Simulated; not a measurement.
# Phonons of TlSe (Pm-3m) against volume

Does TlSe (Pm-3m) expand much on heating, by its phonons?

Program: an electronic-structure code. Level of theory: DFT PBEsol, scalar-relativistic, plane waves, PAW; PAW set soft_1. Results are calculated unless marked as measured.

Report form: the programs' logs are mostly left out.

## (1) The structure

The structure is cubic, space group Pm-3m (No. 221). Conventional cell: a = 3.652 Å, b = 3.652 Å, c = 3.652 Å, α = 90.00°, β = 90.00°, γ = 90.00°. Nearest to Tl lie 8 Se at 3.16 Å. Nearest to Se lie 8 Tl at 3.16 Å. Farther neighbours and most contacts between anions are not listed.

## (2) Response at finite wavevector

The cell comes from relaxations at this level that are not shown. Stability and thermal properties need the whole zone. Linear response on a 4×4×4 q mesh gives force constants as far as a supercell of that size would.

Input file input.yaml:

```yaml
crystal:
  lattice:
    - [3.6518677249, 0.0, 0.0]
    - [0.0, 3.6518677249, 0.0]
    - [0.0, 0.0, 3.6518677249]
  atoms:
    - { symbol: Tl, position: [0.5, 0.5, 0.5] }
    - { symbol: Se, position: [0.0, 0.0, 0.0] }
kpoints:
  mp_grid: { grid: [12, 12, 12] }
hamiltonian:
  xc: pbesol
  pseudopotentials: { kind: paw, paw: { folder: soft_1 }, xc_functional: pbe }
scf:
  occupations: { method: methfessel_paxton, width: 0.2 }
output:
  eigenvalues: true
phonons:
  method: dfpt
  qmesh: [4, 4, 4]
  temperatures: { t_max: 1000, t_step: 50 }
  qpath:
    path:
      - [[0.0, 0.0, 0.0], [0.0, 0.5, 0.0], [0.5, 0.5, 0.0], [0.0, 0.0, 0.0], [0.5, 0.5, 0.5], [0.0, 0.5, 0.0]]
      - [[0.5, 0.5, 0.5], [0.5, 0.5, 0.0]]
    npoints: 10
```

Run with:

```bash
> dft run input.yaml --threads 4 --pin off --max-ram 10240MiB --backend cpu --events-out ev --progress --plain --runs-dir out
```

Elapsed: 7.8 min, on 4 threads of Arm Neoverse V1, shared host; peak memory 2.2 GiB.

Numbers from this step:

| Item | Value |
| --- | --- |
| volume per atom | 24.35 Å³ |
| gap on the k-mesh | 0 eV |
| sum-rule residual before enforcement | 1.85e-5 eV/Å² |
| lowest frequency on the path | -94.77 cm⁻¹ |
| point group | m-3m |
| highest frequency on the path or at a solved wavevector | 114.2 cm⁻¹ |
| highest optical mode at the zone centre (no LO-TO term) | 48.01 cm⁻¹ |
| lowest optical zone-centre mode | 48.01 cm⁻¹ |
| lowest mode on the q mesh (acoustic modes at Γ apart) | -94.77 cm⁻¹ |

Frequencies (cm⁻¹) solved at each irreducible wavevector; negative means imaginary. Frequencies by wavevector, by row:

```tsv
q in reciprocal lattice units	star	mode 1	mode 2	mode 3	mode 4	mode 5	mode 6
0 0 0	1	0	0	0	48	48	48
0 0 0.25	6	-26.4	-26.4	27.4	27.4	54.2	76.4
0 0 -0.5	3	-7.8	-7.8	30.6	30.6	75.5	81.5
0 0.25 0.25	12	-63.7	25.5	38	55.6	67.3	88
0 0.25 -0.5	12	-69.2	26.4	40.5	60.5	82.9	94.4
0 -0.5 -0.5	3	-94.8	18.8	51.8	51.8	114.2	114.2
0.25 0.25 0.25	8	44	44	44.7	61.2	80.2	80.2
0.25 0.25 -0.5	12	39.9	50.8	55.4	67.1	73.2	96.2
0.25 -0.5 -0.5	6	48.9	56.2	56.2	62.6	101.8	101.8
-0.5 -0.5 -0.5	1	62.7	62.7	62.7	87	87	87
```

Symmetry leaves 10 wavevectors to solve. The lowest mode among them, the acoustic zeros apart, lies at q = (0, -0.5, -0.5) and is imaginary, 94.8i cm⁻¹, so the energy falls along it.

## (3) Relaxing at another volume, volume ratio 0.97

The volume is scaled by 0.97 and held; symmetry leaves nothing to relax, so this is a single point. The modes can then be followed against volume.

input.yaml, the sections that differ from step 2:

```yaml
crystal:
  lattice:
    - [3.61497765, 0.0, 0.0]
    - [0.0, 3.61497765, 0.0]
    - [0.0, 0.0, 3.61497765]
  atoms:
    - { symbol: Tl, position: [0.5, 0.5, 0.5] }
    - { symbol: Se, position: [0.0, 0.0, 0.0] }
output:
  forces: true
  stress: true
  eigenvalues: true
# kpoints, hamiltonian, scf: as in step 2
# phonons: removed
```

It took 1.7 s on 4 threads; peak memory 0.38 GiB; 6 s of CPU time.

Numbers from this step:

```yaml
pressure: 1.663 GPa
volume_per_atom: 23.62 Å³
```

The run ends at a pressure of 1.66 GPa.

## (4) Phonons at the other volume, volume ratio 0.97

The phonons are repeated at this volume on the same k and q meshes.

input.yaml, the sections that differ from step 3:

```yaml
output:
  eigenvalues: true
phonons:
  method: dfpt
  qmesh: [4, 4, 4]
  temperatures: { t_max: 1000, t_step: 50 }
  qpath:
    path:
      - [[0.0, 0.0, 0.0], [0.0, 0.5, 0.0], [0.5, 0.5, 0.0], [0.0, 0.0, 0.0], [0.5, 0.5, 0.5], [0.0, 0.5, 0.0]]
      - [[0.5, 0.5, 0.5], [0.5, 0.5, 0.0]]
    npoints: 10
# crystal, kpoints, hamiltonian, scf: as in step 3
```

The job ended after 7.8 min (4 threads; peak memory 2.2 GiB; 30 min of CPU time).

This step gave:

| Property | Result |
| --- | --- |
| sum-rule residual before enforcement | 4.18e-5 eV/Å² |
| lowest frequency on the path | -93.94 cm⁻¹ |
| highest frequency on the path or at a solved wavevector | 123.3 cm⁻¹ |
| highest optical mode at the zone centre (no LO-TO term) | 57.94 cm⁻¹ |
| lowest optical zone-centre mode | 57.94 cm⁻¹ |
| lowest mode on the q mesh (acoustic modes at Γ apart) | -93.94 cm⁻¹ |

Frequencies (cm⁻¹) solved at each irreducible wavevector; negative means imaginary. Frequencies by wavevector, by row:

```tsv
q in reciprocal lattice units	star	mode 1	mode 2	mode 3	mode 4	mode 5	mode 6
0 0 0	1	0	0	0	57.9	57.9	57.9
0 0 0.25	6	-17.8	-17.8	35.1	35.1	58.3	87.3
0 0 -0.5	3	18.6	18.6	34.8	34.8	81	91.4
0 0.25 0.25	12	-60.4	29.7	40.5	61	76	97.5
0 0.25 -0.5	12	-66.9	30.7	43.5	64.3	91.4	104.7
0 -0.5 -0.5	3	-93.9	23.4	54.5	54.5	123.3	123.3
0.25 0.25 0.25	8	47.3	47.3	51.5	70.5	89.3	89.3
0.25 0.25 -0.5	12	42.6	55.2	60.4	76.3	80.4	105.4
0.25 -0.5 -0.5	6	53.1	59.6	59.6	72	110.8	110.8
-0.5 -0.5 -0.5	1	67.3	67.3	67.3	95.5	95.5	95.5
```

The highest optical mode at the zone centre (no LO-TO term) is 57.9 cm⁻¹, +9.9 cm⁻¹ against the base run.

## (5) Relaxing at another volume, volume ratio 1.03

The volume is scaled by 1.03 and held; symmetry leaves nothing to relax, so this is a single point. The modes can then be followed against volume.

input.yaml, the sections that differ from step 4:

```yaml
crystal:
  lattice:
    - [3.6880271827, 0.0, 0.0]
    - [0.0, 3.6880271827, 0.0]
    - [0.0, 0.0, 3.6880271827]
  atoms:
    - { symbol: Tl, position: [0.5, 0.5, 0.5] }
    - { symbol: Se, position: [0.0, 0.0, 0.0] }
output:
  forces: true
  stress: true
  eigenvalues: true
# kpoints, hamiltonian, scf: as in step 4
# phonons: removed
```

Run time: 1.8 s. Hardware: 4 threads; peak memory 0.38 GiB; 6.2 s of CPU time.

This step gave:

* pressure: -1.361 GPa
* volume per atom: 25.08 Å³

The run ends at a pressure of -1.36 GPa.

## (6) Phonons at the other volume, volume ratio 1.03

input.yaml, as its differences from that of step 5:

```diff
@@ -16,4 +16,11 @@
 output:
-  forces: true
-  stress: true
   eigenvalues: true
+phonons:
+  method: dfpt
+  qmesh: [4, 4, 4]
+  temperatures: { t_max: 1000, t_step: 50 }
+  qpath:
+    path:
+      - [[0.0, 0.0, 0.0], [0.0, 0.5, 0.0], [0.5, 0.5, 0.0], [0.0, 0.0, 0.0], [0.5, 0.5, 0.5], [0.0, 0.5, 0.0]]
+      - [[0.5, 0.5, 0.5], [0.5, 0.5, 0.0]]
+    npoints: 10
```

The job ended after 7.9 min (4 threads; peak memory 2.3 GiB; 31 min of CPU time).

This step gave:

| Property | Result |
| --- | --- |
| sum-rule residual before enforcement | 1.84e-5 eV/Å² |
| lowest frequency on the path | -95.28 cm⁻¹ |
| highest frequency on the path or at a solved wavevector | 105.4 cm⁻¹ |
| highest optical mode at the zone centre (no LO-TO term) | 37.75 cm⁻¹ |
| lowest optical zone-centre mode | 37.75 cm⁻¹ |
| lowest mode on the q mesh (acoustic modes at Γ apart) | -95.28 cm⁻¹ |

Frequencies (cm⁻¹) solved at each irreducible wavevector; negative means imaginary. Frequencies by wavevector, by row:

```tsv
q in reciprocal lattice units	star	mode 1	mode 2	mode 3	mode 4	mode 5	mode 6
0 0 0	1	0	0	0	37.8	37.8	37.8
0 0 0.25	6	-33.3	-33.3	21.5	21.5	50.2	65.6
0 0 -0.5	3	-20.2	-20.2	26.5	26.5	70.3	72.1
0 0.25 0.25	12	-65.9	21.5	35.5	49.4	59.6	78.7
0 0.25 -0.5	12	-70.8	22	37.6	56.7	74.6	84.3
0 -0.5 -0.5	3	-95.3	13.7	49	49	105.4	105.4
0.25 0.25 0.25	8	34.9	40.7	40.7	54	71.4	71.4
0.25 0.25 -0.5	12	37.3	46.7	48.2	59.8	66.4	87.6
0.25 -0.5 -0.5	6	45	53	53	53.3	93.2	93.2
-0.5 -0.5 -0.5	1	58.4	58.4	58.4	79.3	79.3	79.3
```

The highest optical mode at the zone centre (no LO-TO term) is 37.8 cm⁻¹, -10.3 cm⁻¹ against the base run.

## (7) Grüneisen parameters

The Grüneisen parameter of a mode is minus the logarithmic change of its frequency with volume, −d ln ω / d ln V; weighted by heat capacity it gives the expansion.

This step gave:

* bulk modulus: 50.4 GPa

Phonon branches along the path, in cm⁻¹:

```tsv
point	branch 1	branch 2	branch 3	branch 4	branch 5	branch 6
Γ	0	0	0	48	48	48
halfway	-26	-26	27	27	54	76
X	-8	-8	31	31	76	82
halfway	-69	26	40	60	83	94
M	-95	19	52	52	114	114
halfway	-64	26	38	56	67	88
Γ	0	0	0	48	48	48
halfway	44	44	45	61	80	80
R	63	63	63	87	87	87
halfway	40	51	55	67	73	96
X	-8	-8	31	31	76	82
jump to R	63	63	63	87	87	87
halfway	49	56	56	63	102	102
M	-95	19	52	52	114	114
```

The same for volume x 0.97:

```tsv
point	branch 1	branch 2	branch 3	branch 4	branch 5	branch 6
Γ	0	0	0	58	58	58
X	19	19	35	35	81	91
M	-94	23	54	54	123	123
Γ	0	0	0	58	58	58
R	67	67	67	96	96	96
X	19	19	35	35	81	91
R	67	67	67	96	96	96
M	-94	23	54	54	123	123
```

The same for volume x 1.03:

```tsv
point	branch 1	branch 2	branch 3	branch 4	branch 5	branch 6
Γ	0	0	0	38	38	38
X	-20	-20	26	26	70	72
M	-95	14	49	49	105	105
Γ	0	0	0	38	38	38
R	58	58	58	79	79	79
X	-20	-20	26	26	70	72
R	58	58	58	79	79	79
M	-95	14	49	49	105	105
```

## (8) Outcome

| Quantity | Value |
| --- | --- |
| bulk modulus | 50.4 GPa |

**Reading.** No expansion is given, because modes are imaginary at one volume or more. The highest optical mode at Γ goes from 58 to 38 cm⁻¹ as the cell grows, a Grüneisen parameter of 7.14. Branches are matched by rank, so values near crossings are rough. With no gap, or one that is small against the smearing, the frequencies hang on the k mesh and the smearing, most of all near Kohn anomalies. The phonon runs are without spin polarisation, although the cell has an odd electron count. Spin-orbit coupling is left out, which can matter for the heavy elements here. The PAW files were made for PBE and serve the other functionals too. A phonon run warned that its eigensolver left some bands unconverged in a pass.

[Logs are printed without paths, hosts, clocks, repeated set-up lines and the standing remarks that a program may print on its own settings, such as how far it seeks lower states.]

[Hosts, paths, dates, database ids (printed as entryN), source tags and the programs' standing remarks are cut or masked in the printed files.]
